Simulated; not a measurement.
**Where N_F puts its levels in the gap of KAsF6 (R-3)**

Aim: at which Fermi levels does N_F in KAsF6 (R-3) change its charge? The model is a cell of 64 host atoms with 1 F taken out and 1 N put in.

Method: place-levels on PBEsol runs: charge-transition levels and formation energies with image-charge correction and potential alignment at the atomic sites.

## (1) Starting point

The cell holds 64 atoms: 8 K, 8 As, 47 F and 1 N. Cell: a = 9.871 Å, b = 9.871 Å, c = 9.871 Å, α = 98.2°, β = 98.2°, γ = 98.2°. It derives from KAsF6 (space group R-3). Nearest the centre at fractional (0.388, 0.361, 0.538): N14 at 0.00 Å, As58 at 1.75 Å, F23 at 2.46 Å, F37 at 2.46 Å, F32 at 2.50 Å, F43 at 2.50 Å, K9 at 2.91 Å, F11 at 2.93 Å.

Coordinates:

```xyz
64
Lattice="7.4595 4.3068 4.8216 -7.4595 4.3068 4.8216 0.0000 -8.6135 4.8216" Properties=species:S:1:pos:R:3 pbc="T T T"
K     0.0000    0.0000    3.6162
As    0.0000    0.0000    0.0000
F    -2.4125    1.6239    3.4377
F    -0.2001   -2.9012    3.4377
F    -2.6126   -1.2774    3.7947
F     0.2001    2.9012    3.7947
F     2.4125   -1.6239    3.7947
F     2.6126    1.2774    3.4377
K     0.0000   -4.3068    6.0271
As    0.0000   -4.3068    2.4108
F    -2.4125   -2.6829    5.8485
F    -0.2001   -7.2080    5.8485
F    -2.6126   -5.5841    6.2056
N     0.2001   -1.4055    6.2056
F     2.4125   -5.9306    6.2056
F     2.6126   -3.0294    5.8485
K    -3.7298    2.1534    6.0271
As   -3.7298    2.1534    2.4108
F    -6.1423    3.7773    5.8485
F    -3.9298   -0.7478    5.8485
F    -6.3423    0.8760    6.2056
F    -3.5297    5.0546    6.2056
F    -1.3173    0.5295    6.2056
F    -1.1172    3.4307    5.8485
K    -3.7298   -2.1534    8.4379
As   -3.7298   -2.1534    4.8216
F    -6.1423   -0.5295    8.2594
F    -3.9298   -5.0546    8.2594
F    -6.3423   -3.4307    8.6164
F    -3.5297    0.7478    8.6164
F    -1.3173   -3.7773    8.6164
F    -1.1172   -0.8760    8.2594
K     3.7298    2.1534    6.0271
As    3.7298    2.1534    2.4108
F     1.3173    3.7773    5.8485
F     3.5297   -0.7478    5.8485
F     1.1172    0.8760    6.2056
F     3.9298    5.0546    6.2056
F     6.1423    0.5295    6.2056
F     6.3423    3.4307    5.8485
K     3.7298   -2.1534    8.4379
As    3.7298   -2.1534    4.8216
F     1.3173   -0.5295    8.2594
F     3.5297   -5.0546    8.2594
F     1.1172   -3.4307    8.6164
F     3.9298    0.7478    8.6164
F     6.1423   -3.7773    8.6164
F     6.3423   -0.8760    8.2594
K     0.0000    4.3068    8.4379
As    0.0000    4.3068    4.8216
F    -2.4125    5.9306    8.2594
F    -0.2001    1.4055    8.2594
F    -2.6126    3.0294    8.6164
F     0.2001    7.2080    8.6164
F     2.4125    2.6829    8.6164
F     2.6126    5.5841    8.2594
K     0.0000    0.0000   10.8487
As    0.0000    0.0000    7.2325
F    -2.4125    1.6239   10.6702
F    -0.2001   -2.9012   10.6702
F    -2.6126   -1.2774   11.0272
F     0.2001    2.9012   11.0272
F     2.4125   -1.6239   11.0272
F     2.6126    1.2774   10.6702
```

The host's dielectric constants go in as inputs: (1.98, 1.98, 2.03) for the electrons alone, (8.00, 8.00, 5.61) with the ions, computed on the host (DFPT, PBEsol).

The cell's shortest repeat is 9.9 Å.

## (2) The runs of each charge state

Levels follow from differences of total energies between charge states, each relaxed by itself.

Each atom starts 0.05 Å or so off its site in a random direction. Forces are taken at one point at (¼, ¼, ¼). The cell holds 2 electrons more than the neutral one, with a uniform background that keeps it neutral on the whole.

One of the inputs; charge, spin and start change from state to state.

Contents of qm2.relax_smeared/input.yaml:

```yaml
crystal:
  lattice:
    - [3.72977323, 2.15338558, 2.41082324]
    - [-3.72977323, 2.15338558, 2.41082324]
    - [0.0, -4.30677116, 2.41082324]
  atoms:
    - { symbol: K, position: [0.5, 0.5, 0.5] }
    - { symbol: As, position: [0.0, 0.0, 0.0] }
    - { symbol: F, position: [0.27758829, 0.92441315, 0.22395147] }
    - { symbol: F, position: [0.22395147, 0.27758829, 0.92441315] }
    - { symbol: F, position: [0.07558685, 0.77604853, 0.72241171] }
    - { symbol: F, position: [0.77604853, 0.72241171, 0.07558685] }
    - { symbol: F, position: [0.72241171, 0.07558685, 0.77604853] }
    - { symbol: F, position: [0.92441315, 0.22395147, 0.27758829] }
  supercell: [2, 2, 2]
  defects: [{ substitution: { at: 13, symbol: "N" } }]
total_charge: -2
basis:
  ecutwfc: 420
  xc_grid: 2
hamiltonian:
  xc: pbesol
kpoints:
  mp_grid: { grid: [1, 1, 1], shift: [0.25, 0.25, 0.25] }
scf:
  occupations: { method: fermi_dirac, width: 0.01 }
  max_iter: 60
output:
  forces: true
  charged_corrections: { epsilon: [1.98, 1.98, 2.03], static_epsilon: [8.0, 8.0, 5.61] }
relax:
  f_tol: 0.02
  max_steps: 80
  random_displacement: { amplitude: 0.05, seed: 8426 }
checkpoint:
  write: "../qm2.relax_smeared.run"
  compress: false
  write_wavefunctions: true
  write_every: 100000
```

Started as:

```console
$ dft run input.yaml --threads 4 --pin off --max-ram 6594MiB --backend cpu --events-out ev --progress --plain --runs-dir out
```

The run of this state that the levels use, under PBEsol:

Contents of qm2.point/input.yaml:

```yaml
crystal:
  checkpoint: "../qm2.relax_smeared.run"
  host: checkpoint
total_charge: -2
basis:
  ecutwfc: 420
  xc_grid: 2
hamiltonian:
  xc: pbesol
kpoints:
  mp_grid: { grid: [1, 1, 1], shift: [0.25, 0.25, 0.25] }
scf:
  occupations: { method: fermi_dirac, width: 0.01 }
  max_iter: 60
output:
  forces: true
  eigenvalues: true
  charged_corrections:
    epsilon: [1.98, 1.98, 2.03]
    static_epsilon: [8.0, 8.0, 5.61]
    defect_position: [0.384051, 0.361553, 0.53911]
  eigenstates: { localisation: true }
  populations: true
  band_densities: [{ bands: [v1, v1] }, { bands: [c1, c1] }]
  write_density: true
  write_potential: true
  volumetric_format: npy
checkpoint:
  read: "../qm2.relax_smeared.run"
  write: "../qm2.point.run"
  compress: false
  write_wavefunctions: false
  write_every: 100000
```

Relaxations under PBEsol at one point at (¼, ¼, ¼); times on 4 threads of Arm Neoverse V2, shared host:

| charge | moment (μB) | occupations | outcome | steps | largest displacement against the far atoms (Å) | time |
| --- | --- | --- | --- | --- | --- | --- |
| −2 | 0 | fixed | not converged | - | - | 58 s |
| −2 | 0 | fermi-dirac | converged | 12 | 0.87 | 3.4 min |
| −1 | 1 | fixed | converged | 10 | 0.22 | 5.2 min |
| 0 | 0 | fixed | not converged | 1 | - | 98 s |
| 0 | 0 | fermi-dirac | converged | 6 | 0.19 | 2.1 min |
| 0 | 2 | fixed | converged | 6 | 0.26 | 3 min |

Single points under PBEsol at one point at (¼, ¼, ¼); times on 4 threads of Arm Neoverse V2, shared host:

| charge | moment (μB) | occupations | outcome | time |
| --- | --- | --- | --- | --- |
| −2 | 0 | fermi-dirac | converged | 14 s |
| −1 | 1 | fermi-dirac | converged | 32 s |
| 0 | 0 | fermi-dirac | converged | 17 s |
| 0 | 2 | fermi-dirac | converged | 32 s |

Distances (Å) from N14 to the nearest atoms after relaxation with PBEsol:

| charge | moment (μB) | 1. | 2. | 3. | 4. | 5. | 6. |
| --- | --- | --- | --- | --- | --- | --- | --- |
| −2 | 0 | As 1.68 | K 2.57 | F 2.74 | K 2.76 | F 2.78 | F 2.79 |
| −1 | 1 | As 1.77 | F 2.63 | F 2.68 | K 2.69 | F 2.71 | F 2.74 |
| 0 | 0 | As 1.85 | F 2.55 | F 2.58 | F 2.61 | F 2.62 | F 2.71 |
| 0 | 2 | As 1.88 | F 2.59 | F 2.60 | F 2.60 | F 2.61 | F 2.81 |

## (3) Placing the levels, PBEsol

A charged cell interacts with its images and the background, and its potential has another zero than the host's. place-levels removes the first by a point-charge model, screened by the static dielectric constant since the ions have relaxed around the charge, and the second by comparing potentials at atoms far from the defect.

The host is a run of the defect-free crystal in the same cutoffs, grids and k-points, so that basis and sampling errors cancel in part in the differences. The host is run in a cell of 8 atoms on a matching mesh. Its band edges are searched through the zone by a band path, so the gap is smaller than, or equal to, that on the mesh. Chemical potentials are energies per atom of F (F2 molecule) and N (N2 molecule), run with the same functional and cutoff.

Contents of levels.point.yaml:

```yaml
host:
  run: host.point.run
states: [qm2.point.run, qm1_M1.point.run, q0.point.run, q0_M2.point.run]
geometry_from:
  qm2.point.run: qm2.relax_smeared.run
  qm1_M1.point.run: qm1_M1.relax.run
  q0.point.run: q0.relax_smeared.run
  q0_M2.point.run: q0_M2.relax.run
  host.point.run: host.relax.run
chemical_potentials:
  F:
    energy: -797.642924
    dataset: <sha256 of the dataset>
  "N":
    energy: -378.471758
    dataset: "<sha256 of the dataset>"
```

Started as:

```console
$ dft place-levels levels.point.yaml -- --threads 4 --pin off --max-ram 6594MiB
```

Numbers of over 12 decimals in the logs are rounded to 6 here.

The log of the run:

```text
[... repeated set-up lines and file paths are left out, and long positions are rounded to six places ...]
(0/-1) 4.243 eV above the valence edge, 1.063 eV under the conduction edge
(-1/-2) 5.409 eV above the valence edge (+5.748 eV without the band-filling correction), in the conduction band
formation energy of charge 0: +6.975 eV with the Fermi level at the valence edge
formation energy of charge -1: +11.218 eV with the Fermi level at the valence edge
formation energy of charge -2: +16.627 eV with the Fermi level at the valence edge
  edges by pbesol, gap 5.306 eV; the host is sampled to repeats of 14.92 Å
  the defect's cells are sampled to repeats of 14.92 Å, like sampling
  charge 0: +0.000 eV for its dipole among its images, +0.002 omitted
  charge -1: -88645.8700 eV with its correction of +0.302 eV, at epsilon [8, 8, 5.61], aligned at sites: -0.0073 eV, mean over 34 atomic sites at or beyond 4.94 Å from the host's site at [0.3880, 0.3612, 0.5378] by the defect at [0.3841, 0.3616, 0.5391], with [...]
  charge -2: -88639.6128 eV with its correction of +1.133 eV, at epsilon [8, 8, 5.61], aligned at sites: +0.0227 eV, mean over 34 atomic sites at or beyond 4.94 Å from the host's site at [0.3880, 0.3612, 0.5378] by the defect at [0.3841, 0.3616, 0.5391], with [...]
  charge 0: states[2] (q0.point.run) stands 1.456 eV higher, with a moment of 0.00 μB against 2.00
  states[2] (q0.point.run): levels filled in part (TS 0.027 eV): its energy is of no whole electron's
  of states[3] (q0_M2.point.run): stability_check_not_made
  of states[1] (qm1_M1.point.run): how wide its charge is, is not read beside other atoms or cores, and a band state would take no correction. [...]
  of states[0] (qm2.point.run): how wide its charge is, is not read beside other atoms or cores, and a band state would take no correction. [...]
```

Run time: 0.19 s. Hardware: 4 threads of Arm Neoverse V2, shared host.

Levels between the charges placed, in eV above the valence top:

|  | gap (eV) | (0/−1) | (−1/−2) |
| --- | --- | --- | --- |
| PBEsol | 5.31 | 4.24 | 5.41 |

Corrections by state:

| charge | moment (μB) | image terms and alignment (eV) | band filling (eV) | ε used | over the lowest of its charge, as the program ranks them, band filling apart (eV) |
| --- | --- | --- | --- | --- | --- |
| 0 | 2.0 | 0.000 | - | - | 0.000 |
| −1 | 1.0 | 0.302 | - | principal values (5.61, 8.00, 8.00) | 0.000 |
| −2 | 0.0 | 1.133 | -0.339 | principal values (5.61, 8.00, 8.00) | 0.000 |
| 0 | 0.0 | 0.000 | - | - | 1.456 |

From the program's caveats on the states, each cut to its opening words:

- charge 0 (2 μB), −1 (1 μB): flagged: stability check not made
- charge −1 (1 μB), −2: how wide its charge is, is not read beside other atoms or cores, and a band state would take no correction
- charge −1 (1 μB): its alignment with the host at atomic sites is doubtful: the mean over the far sites moves by -0.1527 eV from their farther parts to their nearer, more than [...]
- charge −2: a band-filling correction moves a carrier to the host's band edge, which changes its energy by -0.339 eV
- charge −2: its alignment with the host at atomic sites is doubtful: the mean over the far sites moves by -0.2359 eV from their farther parts to their nearer, more than [...]
- charge −2: the far atoms show a dipole or second moment of the defect's charge, for which the correction takes or leaves out 0.073 eV: further moments aren't read, and [...]

Chemical potentials of the elements' reference phases, run alike. Formation energies (elemental references), with the Fermi level at the valence top and at the conduction bottom (gap 5.31 eV):

| charge | at valence top (eV) | at conduction bottom (eV) | correction included (eV) |
| --- | --- | --- | --- |
| 0 | 6.97 | 6.97 | 0.00 |
| −1 | 11.22 | 5.91 | 0.30 |
| −2 | 16.63 | 6.02 | 0.79 |

Fermi level (eV), lowest formation energy (eV) and a bar from the least value:
```
     0.00       6.97 ##############################
     0.48       6.97 ##############################
     0.96       6.97 ##############################
     1.45       6.97 ##############################
     1.93       6.97 ##############################
     2.41       6.97 ##############################
     2.90       6.97 ##############################
     3.38       6.97 ##############################
     3.86       6.97 ##############################
     4.34       6.88 ###########################
     4.82       6.39 ##############
     5.31       5.91
```

Transition levels lie at 4.24 eV (0/−1) above the valence top.

## (4) What a wrong or other choice does

In this try the input is made faulty on purpose, to show what that does.

A choice is tested by changing it alone.

levels.try0.yaml is levels.point.yaml with these lines changed:

```diff
+epsilon: [1.98, 1.98, 2.03]
+static_epsilon: [1.98, 1.98, 2.03]
```

Started as:

```console
$ dft place-levels levels.try0.yaml -- --threads 4 --pin off --max-ram 6594MiB
```

The log of the run:

```text
(0/-1) 4.745 eV above the valence edge, 0.561 eV under the conduction edge
[...]
formation energy of charge 0: +6.975 eV with the Fermi level at the valence edge
formation energy of charge -1: +11.720 eV with the Fermi level at the valence edge
formation energy of charge -2: +17.026 eV with the Fermi level at the valence edge
  edges by pbesol, gap 5.306 eV; the host is sampled to repeats of 14.92 Å
[... the lines on each state left out ...]
```

Wall time 0.19 s (4 threads of Arm Neoverse V2, shared host).

The change: the electronic dielectric constant for relaxed ions.

Levels in eV above the valence top; the changed ones are not the defect's:

|  | gap (eV) | (0/−1) | (−1/−2) |
| --- | --- | --- | --- |
| changed | 5.31 | 4.75 | 5.31 |
| as set up | 5.31 | 4.24 | 5.41 |

The largest shift is 0.50 eV, band-filling terms included.

## (5) Results

```json
{
 "gap of the host": "5.31 eV (PBEsol)",
 "level (0/minus 1)": "4.24 eV above the valence top",
 "level (minus 1/minus 2)": "5.41 eV above the valence top, past the conduction bottom (5.75 eV above the valence top without the band-filling term)",
 "lowest of the charges placed, just above the valence top (0.02 eV)": "0",
 "lowest of the charges placed, just below the conduction bottom (0.02 eV)": "−1",
 "lowest formation energy at mid-gap of the charges run, elemental references": "6.97 eV"
}
```

What this shows: Of the charges placed (−2, −1 and 0), the lowest changes at 4.24 eV (0/−1) above the valence top, in a gap of 5.31 eV. Charges above 0 were not placed, so these runs say nothing of levels that involve them. States placed: 0 at 2 μB and 0 μB; −1 at 1 μB; −2 at 0 μB. Other spin states or structures, where not listed, weren't placed. The program finds carriers beyond a band edge of the host and adds a band-filling term at charge −2 (-0.34 eV); steps to such a charge show no bound level, and a defect level inside a band would be read the same way. N is taken at its element; compounds, which aren't counted here, bound the chemical potentials and would shift these formation energies. Charge −2 ran without spin polarisation alone, with filled and empty levels under 1 eV apart; a triplet, if lower, would move its levels. The program doubts the alignment of potentials for at least one state, a sign that the cell is small. Limits: one k-point off the zone centre stands for the whole zone; PBEsol makes the gap too small and tends to spread out bound carriers; where a gas molecule sets a chemical potential or the host's formation energy, its binding is uncorrected.

[Logs are printed without paths, hosts, clocks, repeated set-up lines and the standing remarks that a program may print on its own settings, such as how far it seeks lower states.]

[Hosts, paths, dates, database ids (printed as entryN), source tags and the programs' standing remarks are cut or masked in the printed files.]

[Where a table of states has a column of steps, it counts the stored structures, which are thinned; the runs took as many ionic steps or more.]

[A defect's name tells the site on which it was built; relaxed atoms can leave that site.]

[For some hosts the program warned that the k-mesh of the response run may be too coarse for force constants and the static dielectric constant; such warnings are not shown here.]
